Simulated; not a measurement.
## ScF3 (R-3c): the host for defect calculations

Aim: the runs on the perfect crystal ScF3 (R-3c) that a defect calculation needs first.

Program: an electronic-structure code. Level of theory: plane-wave PAW DFT, LDA; relaxation of the host's cell and atoms, in the first sound run; inputs show where later runs differ. Results are calculated unless marked as measured.

**1. Set-up**

The structure is trigonal, space group R-3c (No. 167). The conventional cell has a = 5.703 Å, b = 5.703 Å, c = 13.960 Å, α = 90.00°, β = 90.00°, γ = 120.00°. Nearest to Sc lie 6 F at 2.02 Å. Nearest to F lie 2 Sc at 2.02 Å. Farther neighbours and most contacts between anions are not listed.

**2. Host cell relaxation**

Cell and atoms are relaxed together, until forces and stress fall under their thresholds.

cell/input.yaml reads:

```yaml
crystal:
  lattice:
    - [2.8514083, 1.6462614, 4.6533579]
    - [-2.8514083, 1.6462614, 4.6533579]
    - [0.0, -3.2925227, 4.6533579]
  atoms:
    - { symbol: Sc, position: [0.5, 0.5, 0.5] }
    - { symbol: Sc, position: [1.0, 0.0, 1.0] }
    - { symbol: F, position: [0.72658453, 0.25, 0.77341547] }
    - { symbol: F, position: [0.25, 0.77341547, 0.72658453] }
    - { symbol: F, position: [0.77341547, 0.72658453, 0.25] }
    - { symbol: F, position: [0.27341547, 0.75, 0.22658453] }
    - { symbol: F, position: [0.75, 0.22658453, 0.27341547] }
    - { symbol: F, position: [0.22658453, 0.27341547, 0.75] }
basis:
  ecutwfc: 420
  xc_grid: 2
hamiltonian:
  xc: lda
kpoints:
  mp_grid: { grid: [6, 6, 6] }
scf:
  occupations: { method: fixed }
  max_iter: 100
relax:
  f_tol: 0.005
  max_steps: 60
  cell: {}
output:
  forces: true
  stress: true
checkpoint:
  write: "../cell.run"
  compress: false
  write_wavefunctions: false
  write_every: 100000
```

Launch:

```bash
$ dft run input.yaml --threads 4 --pin off --max-ram 7536MiB --backend cpu --events-out ev --progress --plain --runs-dir out
```

Numbers of over 12 decimals in the logs are rounded to 6 here.

The log of the run:

```text
[... repeated set-up lines and file paths are left out, and long positions are rounded to six places ...]
Engine: dft, x86_64-unknown-linux-gnu
Pseudopotentials: kind: paw
Pseudopotential: Sc, paw, valence charge 11, recommended cutoff 420 eV (normal), Sc.paw
Pseudopotential: F, paw, valence charge 7, recommended cutoff 420 eV (normal), F.paw
Functional definition: SPW92
  exchange = slater_x
  correlation = pw_c
Crystal: 8 atoms, lattice volume = 131.062 Å³
Basis set: ecut = 420 eV, 2637 PW (Γ), exchange–correlation on 80×80×80 points (8 copies of the dense FFT grid, shifted against one another)
Bands: 40, of which v1, the nominal top of the filled ones, is band 32 counted from 1 (31 counted from 0)
Symmetry: 12 space group operations
Space group: R-3c (ITA 167), of the structure as read, at distance tolerance 5.1e-5 Å
k-points: 32 of 216
Non-local potential: Sc, projectors of the file, l = 0: 3, l = 1: 2, l = 2: 3, l = 3: 1
Non-local potential: F, projectors of the file, l = 0: 2, l = 1: 2, l = 2: 1
PAW form: soft (Blöchl's): semilocal exchange-correlation on the pseudo side does not see the compensation charge
PAW frozen core: Sc, regenerated for the run's functional, and the local potential with it (the file was generated under x = pbe(κ = 0.804, μ = 0.219515), c = pbe(β = 0.066725))
PAW frozen core: F, regenerated for the run's functional, and the local potential with it (the file was generated under x = pbe(κ = 0.804, μ = 0.219515), c = pbe(β = 0.066725))
PAW one-centre angular grid: Sc, 590 points (default); XC on 64 Gauss nodes
PAW one-centre angular grid: F, 110 points (default); XC on 64 Gauss nodes
Initial density: superposition of atomic densities (neutral atoms: chi_scale 0, normalization atom), corrected by the library's trained network
Initial wavefunctions: pseudopotential atomic-orbital guess
Functional: x = slater, c = lda
SCF iter   1: F=—  HF=-8955.590150 eV  |F-HF|=—  |Δ(HF+E_count)|=         —  Δρ=1.80e-2  dr2=3.07e-1  ethr=1.77e-3  ⟨swp⟩=3.0  Hψ=4455  notcnv=0  defer=93
preconditioner: auto → Resta (q_TF=auto, 2.421 Å⁻¹)  ε∞=3.3  [insulator: Δε(μ)=5.834 eV  Ē_g=16.702 eV  n_scr=26 (ndim 8)  ℏωp=25.1 eV  f_vac=0.294  ε∞_Penn≈3.3]
SCF iter   2: F=—  HF=-8955.512386 eV  |F-HF|=—  |Δ(HF+E_count)|=   7.78e-2  Δρ=6.00e-3  dr2=1.93e-2  ethr=4.80e-4  ⟨swp⟩=2.0  Hψ=2237  notcnv=0  defer=151
SCF iter   3: F=—  HF=-8955.506739 eV  |F-HF|=—  |Δ(HF+E_count)|=   5.65e-3  Δρ=1.90e-3  dr2=2.74e-3  ethr=3.02e-5  ⟨swp⟩=2.0  Hψ=1918  notcnv=0  defer=136
automatic band count: iteration 3 solves 39 bands in place of 40: the levels show a gap, and the empty bands left out lie too high to hold charge; the band table lists the bands solved (type scf.n_extra_bands for more)
SCF iter   4: F=—  HF=-8955.505939 eV  |F-HF|=—  |Δ(HF+E_count)|=   8.01e-4  Δρ=3.15e-4  dr2=1.06e-4  ethr=4.28e-6  ⟨swp⟩=2.0  Hψ=2259  notcnv=0  defer=149
SCF iter   5: F=—  HF=-8955.505934 eV  |F-HF|=—  |Δ(HF+E_count)|=   4.86e-6  Δρ=4.13e-5  dr2=2.87e-6  ethr=1.65e-7  ⟨swp⟩=2.0  Hψ=1987  notcnv=0  defer=26
SCF iter   6: F=—  HF=-8955.505937 eV  |F-HF|=—  |Δ(HF+E_count)|=   2.94e-6  Δρ=1.38e-5  dr2=3.26e-7  ethr=4.49e-9  ⟨swp⟩=3.0  Hψ=2466  notcnv=0  defer=24
SCF iter   7: F=-8955.505937 eV  HF=-8955.505937 eV  |F-HF|=4.63e-8  |Δ(HF+E_count)|=   3.07e-7  Δρ=3.12e-6  dr2=1.69e-8  ethr=1.56e-10  ⟨swp⟩=4.0  Hψ=3887  notcnv=0
SCF 1 converged in 7 iterations: F = -8955.505937 eV  dr2 = 1.69e-8
  greatest PAW one-centre occupation: 0.998 electrons in one spin orbital (limit 2), on the Sc atom at site 1 (counted from 0), in its partial waves of l = 0
relax step   1: F+E_penalty+E_count = -8955.50593695 eV  Δ(F+E_penalty+E_count) = +0.000e0 eV  max|allowed force component| = 6.169e-2 eV/Å  Δτ_max = 0.0000 Å  P = -4.842 GPa  Ω = 131.062 Å³  (7 SCF iters, dr2 threshold 1.00e-7 eV, accepted)
[... the SCF cycles and remarks between the steps are left out from here to the last step ...]
relax step   2: F+E_penalty+E_count = -8955.61578333 eV  Δ(F+E_penalty+E_count) = -1.098e-1 eV  max|allowed force component| = 1.882e-2 eV/Å  Δτ_max = 0.0005 Å  P = -1.308 GPa  Ω = 126.543 Å³  energy of the carried Pulay correction = +2.155e-2 eV  (6 SCF iters, dr2 threshold 8.00e-7 eV, accepted)
relax step   3: F+E_penalty+E_count = -8955.62973840 eV  Δ(F+E_penalty+E_count) = -1.396e-2 eV  max|allowed force component| = 2.086e-3 eV/Å  Δτ_max = 0.0011 Å  P = +0.085 GPa  Ω = 124.958 Å³  energy of the carried Pulay correction = +2.929e-2 eV  (6 SCF iters, dr2 threshold 8.00e-7 eV, accepted)
relax step   4: F+E_penalty+E_count = -8955.62874600 eV  Δ(F+E_penalty+E_count) = +9.924e-4 eV  max|allowed force component| = 2.152e-3 eV/Å  Δτ_max = 0.0212 Å  P = +0.035 GPa  Ω = 125.231 Å³  energy of the carried Pulay correction = +2.795e-2 eV  (6 SCF iters, dr2 threshold 2.34e-8 eV, accepted)
relax step   5: F+E_penalty+E_count = -8955.62432073 eV  Δ(F+E_penalty+E_count) = +4.425e-3 eV  max|allowed force component| = 1.450e-3 eV/Å  Δτ_max = 0.0835 Å  P = -0.369 GPa  Ω = 126.175 Å³  energy of the carried Pulay correction = +2.334e-2 eV  (7 SCF iters, dr2 threshold 1.07e-8 eV, accepted)
relax step   6: F+E_penalty+E_count = -8955.62728334 eV  Δ(F+E_penalty+E_count) = -2.963e-3 eV  max|allowed force component| = 1.312e-3 eV/Å  Δτ_max = 0.0362 Å  P = -0.014 GPa  Ω = 125.634 Å³  energy of the carried Pulay correction = +2.598e-2 eV  (6 SCF iters, dr2 threshold 3.81e-7 eV, accepted)
relax step   7: F+E_penalty+E_count = -8955.62687488 eV  Δ(F+E_penalty+E_count) = +4.085e-4 eV  max|allowed force component| = 1.033e-3 eV/Å  Δτ_max = 0.0171 Å  P = -0.036 GPa  Ω = 125.738 Å³  energy of the carried Pulay correction = +2.547e-2 eV  (8 SCF iters, accepted)
relax step   8: F+E_penalty+E_count = -8955.62621389 eV  Δ(F+E_penalty+E_count) = +6.610e-4 eV  max|allowed force component| = 3.291e-4 eV/Å  Δτ_max = 0.0343 Å  P = -0.096 GPa  Ω = 125.891 Å³  energy of the carried Pulay correction = +2.472e-2 eV  (8 SCF iters, accepted)
relax step   9: F+E_penalty+E_count = -8955.62682875 eV  Δ(F+E_penalty+E_count) = -6.149e-4 eV  max|allowed force component| = 1.295e-4 eV/Å  Δτ_max = 0.0047 Å  P = +0.014 GPa  Ω = 125.771 Å³  energy of the carried Pulay correction = +2.531e-2 eV  (5 SCF iters, dr2 threshold 2.41e-8 eV, accepted)
relax step  10: F+E_penalty+E_count = -8955.60748865 eV  Δ(F+E_penalty+E_count) = +1.934e-2 eV  max|allowed force component| = 1.190e-4 eV/Å  Δτ_max = 0.0000 Å  P = -0.305 GPa  Ω = 125.771 Å³  stress off target by 3.16e-1 GPa  SCF on the basis re-selected at this cell (its energy is not comparable with the rows above)  (6 SCF iters)
relax step  11: F+E_penalty+E_count = -8955.60965286 eV  Δ(F+E_penalty+E_count) = -2.164e-3 eV  max|allowed force component| = 3.221e-4 eV/Å  Δτ_max = 0.0112 Å  P = +0.033 GPa  Ω = 125.376 Å³  energy of the carried Pulay correction = +1.883e-3 eV  (6 SCF iters, dr2 threshold 2.49e-7 eV, accepted)
relax step  12: F+E_penalty+E_count = -8955.60971385 eV  Δ(F+E_penalty+E_count) = -6.098e-5 eV  max|allowed force component| = 3.259e-4 eV/Å  Δτ_max = 0.0063 Å  P = +0.021 GPa  Ω = 125.378 Å³  energy of the carried Pulay correction = +1.877e-3 eV  (5 SCF iters, dr2 threshold 1.14e-8 eV, accepted)
relax step  13: F+E_penalty+E_count = -8955.60970305 eV  Δ(F+E_penalty+E_count) = +1.080e-5 eV  max|allowed force component| = 3.580e-4 eV/Å  Δτ_max = 0.0139 Å  P = -0.021 GPa  Ω = 125.388 Å³  energy of the carried Pulay correction = +1.832e-3 eV  (7 SCF iters, accepted)
iter 1 solved again at ethr=8.09e-10 eV; its pass at ethr=3.10e-3 eV (dr2=5.18e-7 eV) is discarded
SCF iter   1: F=—  HF=-8955.607489 eV  |F-HF|=—  |Δ(HF+E_count)|=         —  Δρ=4.67e-5  dr2=4.02e-7  ethr=8.09e-10  ⟨swp⟩=3.8  Hψ=8270  notcnv=0  defer=184
SCF iter   2: F=—  HF=-8955.607489 eV  |F-HF|=—  |Δ(HF+E_count)|=   8.13e-8  Δρ=1.98e-5  dr2=1.17e-7  ethr=6.29e-10  ⟨swp⟩=2.0  Hψ=1992  notcnv=0  defer=184
SCF iter   3: F=—  HF=-8955.607489 eV  |F-HF|=—  |Δ(HF+E_count)|=   8.42e-9  Δρ=9.30e-6  dr2=1.30e-8  ethr=1.83e-10  ⟨swp⟩=2.3  Hψ=1707  notcnv=0  defer=184
SCF iter   4: F=-8955.607489 eV  HF=-8955.607489 eV  |F-HF|=3.64e-12  |Δ(HF+E_count)|=  4.66e-10  Δρ=3.52e-7  dr2=5.61e-11  ethr=1.00e-12  ⟨swp⟩=3.0  Hψ=5283  notcnv=0
SCF 14 converged in 4 iterations: F = -8955.607489 eV  dr2 = 5.61e-11
relax step  14: F+E_penalty+E_count = -8955.60748864 eV  Δ(F+E_penalty+E_count) = +2.214e-3 eV  max|allowed force component| = 3.803e-4 eV/Å  Δτ_max = 0.0000 Å  P = -0.038 GPa  Ω = 125.388 Å³  stress off target by 4.43e-2 GPa  SCF on the basis re-selected at this cell (its energy is not comparable with the rows above)  (4 SCF iters)
basis re-selected at this cell: Δ(F+E_penalty+E_count) = +2.214e-3 eV, ΔP = -0.017 GPa vs the last step (what re-selecting the basis moved, of the pressure what is left beyond the Pulay correction that the steps carried, after the strain that the cell walked [...]
SCF converged after 4 iterations
Free energy (F): -8955.607489 eV
Harris-Foulkes:  -8955.607489 eV  (|F-HF|=3.64e-12)
Internal energy: -8955.607489 eV  (E = F + TS)
E sigma→0 (E₀):  -8955.607489 eV
Fermi energy:    -0.377131 eV
--- Per-component energies (eV) ---
  E_band       = -778.294843
  E_kinetic    = 1756.975841
  E_local      = -6690.572046  (includes V_loc(G=0)·N_el)
  E_nonlocal   = 615.461770
  E_hartree    = 2517.931180
  E_xc         = -676.023403
  E_vxc        = -865.286930  (∫ρ·V_xc dr)
  E_paw        = -2941.866184  (= ΣΔE_a)
  E_vpaw       = -630.747525  (= ΣTr[D̂ρ^β])
  E_aug_tail   = 0.012182  (compensation charges beyond the density's cutoff)
  E_ewald      = -3538.816184
  E_core_change = 1.289356  (= ΣΔE_core)
  E_smearing   = -0.000000  (= −TS)
  E_closure    = 0.000000  (closes the sum)
  Σ components = -8955.607489   (vs F -8955.607489, Δ=0.00e0)
--- Forces (eV/Å), atoms counted from 1 ---
  atom   1  Sc     0.00000000     0.00000000     0.00000000
  atom   2  Sc     0.00000000     0.00000000    -0.00000000
  atom   3  F     -0.00019013    -0.00032932     0.00000000
  atom   4  F     -0.00019013     0.00032932    -0.00000000
  atom   5  F      0.00038027     0.00000000     0.00000000
  atom   6  F      0.00019013     0.00032932    -0.00000000
  atom   7  F      0.00019013    -0.00032932     0.00000000
  atom   8  F     -0.00038027     0.00000000     0.00000000
  max |Σ_I F_I| component: 1.08e-19 eV/Å
--- Stress (GPa, compression-positive) ---
       -0.044253       0.000000      -0.000000
        0.000000      -0.044253       0.000000
       -0.000000       0.000000      -0.024335
  P = ⅓ Tr σ = -0.0376 GPa (-0.376 kbar)
--- Relaxed structure (12 steps of the walk, 12 accepted, 2 SCFs on fresh bases) ---
  F+E_penalty+E_count = -8955.60748864 eV   max|allowed force component| = 3.803e-4 eV/Å   (the final SCF, on the basis selected at the relaxed cell)
  cell:  # Å, volume = 125.3875 Å³
    - [2.809317, 1.621960, 4.586297]
    - [-2.809317, 1.621960, 4.586297]
    - [0, -3.243920, 4.586297]
  atoms:
    - { symbol: Sc, position: [0.500000, 0.500000, 0.500000] }
    - { symbol: Sc, position: [1.0, 0.0, 1.0] }
    - { symbol: F, position: [0.743193, 0.250000, 0.756807] }
    - { symbol: F, position: [0.250000, 0.756807, 0.743193] }
    - { symbol: F, position: [0.756807, 0.743193, 0.250000] }
    - { symbol: F, position: [0.256807, 0.75, 0.243193] }
    - { symbol: F, position: [0.750000, 0.243193, 0.256807] }
    - { symbol: F, position: [0.243193, 0.256807, 0.750000] }
```

Wall time 17 s (4 threads of Intel Xeon 6975P-C (Granite Rapids), shared host); peak memory 0.59 GiB.

Relaxation path:

| step | energy less that of the first step (eV) | largest force component (eV/Å) | pressure (GPa) | volume (Å³) |
| --- | --- | --- | --- | --- |
| 1 | 0.0000 | 0.0617 | -4.84 | 131.06 |
| 2 | -0.1098 | 0.0188 | -1.31 | 126.54 |
| 3 | -0.1238 | 0.0021 | 0.09 | 124.96 |
| 4 | -0.1228 | 0.0022 | 0.03 | 125.23 |
| 5 | -0.1184 | 0.0014 | -0.37 | 126.18 |
| 6 | -0.1213 | 0.0013 | -0.01 | 125.63 |
| 7 | -0.1209 | 0.0010 | -0.04 | 125.74 |
| 8 | -0.1203 | 0.0003 | -0.10 | 125.89 |
| 9 | -0.1209 | 0.0001 | 0.01 | 125.77 |
| 10 | -0.1016 | 0.0001 | -0.31 | 125.77 |
| 11 | -0.1037 | 0.0003 | 0.03 | 125.38 |
| 12 | -0.1038 | 0.0003 | 0.02 | 125.38 |
| 13 | -0.1038 | 0.0004 | -0.02 | 125.39 |
| 14* | -0.1016 | 0.0004 | -0.04 | 125.39 |

Relaxation steps marked * repeat the geometry before them on a plane-wave basis chosen anew for their cell, so energy and pressure can jump there. The log counts 2 steps on a newly chosen plane-wave basis, not all of them marked here; energy and pressure can jump at such steps.

Forces are held to the 12 operations that the run works with; a distortion that breaks them can't arise in this run.

| conventional cell, symmetrised | before | after | change |
| --- | --- | --- | --- |
| a (Å) | 5.703 | 5.619 | -1.5 % |
| b (Å) | 5.703 | 5.619 | -1.5 % |
| c (Å) | 13.960 | 13.759 | -1.4 % |
| volume (Å³/atom) | 16.38 | 15.67 | -4.3 % |

The atoms that moved most (Å, as changes of fractional coordinates times the final cell):

| atom | dx | dy | dz | length |
| --- | --- | --- | --- | --- |
| F8 | 0.093 | 0.000 | 0.000 | 0.093 |
| F4 | 0.047 | -0.081 | 0.000 | 0.093 |
| F5 | -0.093 | 0.000 | 0.000 | 0.093 |
| F6 | -0.047 | -0.081 | 0.000 | 0.093 |
| F7 | -0.047 | 0.081 | 0.000 | 0.093 |
| F3 | 0.047 | 0.081 | 0.000 | 0.093 |

Numbers from this step:

```
pressure : -0.03761 GPa
```

The relaxation ends with a largest force component of 3.8e-4 eV/Å and a pressure of -0.04 GPa.

**3. Primitive cell on a dense mesh**

A dense mesh gives the host's converged energy, against which the supercell's sampling is tested.

This step: plane-wave PAW DFT, LDA; single point of the host's primitive cell on a dense mesh.

dense/input.yaml reads:

```yaml
crystal:
  lattice:
    - [2.8093170127, 1.6219599499, 4.5862968805]
    - [-2.8093170127, 1.6219599499, 4.5862968805]
    - [0.0, -3.2439198506, 4.5862968979]
  atoms:
    - { symbol: Sc, position: [0.5, 0.5, 0.5] }
    - { symbol: Sc, position: [1.0, 0.0, 1.0] }
    - { symbol: F, position: [0.7431930244, 0.25, 0.7568069756] }
    - { symbol: F, position: [0.25, 0.7568069756, 0.7431930244] }
    - { symbol: F, position: [0.7568069756, 0.7431930244, 0.25] }
    - { symbol: F, position: [0.2568069756, 0.75, 0.2431930244] }
    - { symbol: F, position: [0.75, 0.2431930244, 0.2568069756] }
    - { symbol: F, position: [0.2431930244, 0.2568069756, 0.75] }
basis:
  ecutwfc: 420
  xc_grid: 2
hamiltonian:
  xc: lda
kpoints:
  mp_grid: { grid: [6, 6, 6] }
scf:
  occupations: { method: fermi_dirac, width: 0.01 }
  max_iter: 80
```

The log of the run:

```text
[...]
Crystal: 8 atoms, lattice volume = 125.388 Å³
Basis set: ecut = 420 eV, 2445 PW (Γ), exchange–correlation on 80×80×80 points (8 copies of the dense FFT grid, shifted against one another)
Bands: 40, of which v1, the nominal top of the filled ones, is band 32 counted from 1 (31 counted from 0)
Symmetry: 12 space group operations
[...]
k-points: 32 of 216
[...]
SCF iter   1: F=—  HF=-8955.692156 eV  |F-HF|=—  |Δ(HF+E_count)|=         —  Δρ=1.84e-2  dr2=3.04e-1  ethr=1.77e-3  ⟨swp⟩=5.1  Hψ=4912  notcnv=0
[...]
SCF iter   7: F=-8955.607489 eV  HF=-8955.607489 eV  |F-HF|=3.78e-8  |Δ(HF+E_count)|=   2.56e-7  Δρ=3.13e-6  dr2=1.42e-8  ethr=1.96e-10  ⟨swp⟩=2.1  Hψ=2405  notcnv=0
SCF 1 converged in 7 iterations: F = -8955.607489 eV  dr2 = 1.42e-8
[...]
SCF converged after 7 iterations
Free energy (F): -8955.607489 eV
[...]
Internal energy: -8955.607489 eV  (E = F + TS)
E sigma→0 (E₀):  -8955.607489 eV
Fermi energy:    2.809622 eV
[...]
```

The job ended after 0.92 s (4 threads; peak memory 0.54 GiB; 3.1 s of CPU time).

(Part 1 of 3 ends here.)

[Logs are printed without paths, hosts, clocks, repeated set-up lines and the standing remarks that a program may print on its own settings, such as how far it seeks lower states.]

[Hosts, paths, dates, database ids (printed as entryN), source tags and the programs' standing remarks are cut or masked in the printed files.]

[Runs of the host that timed out are not shown.]

[For some hosts the program warned that the k-mesh of the response run may be too coarse for force constants and the static dielectric constant; such warnings are not always shown.]
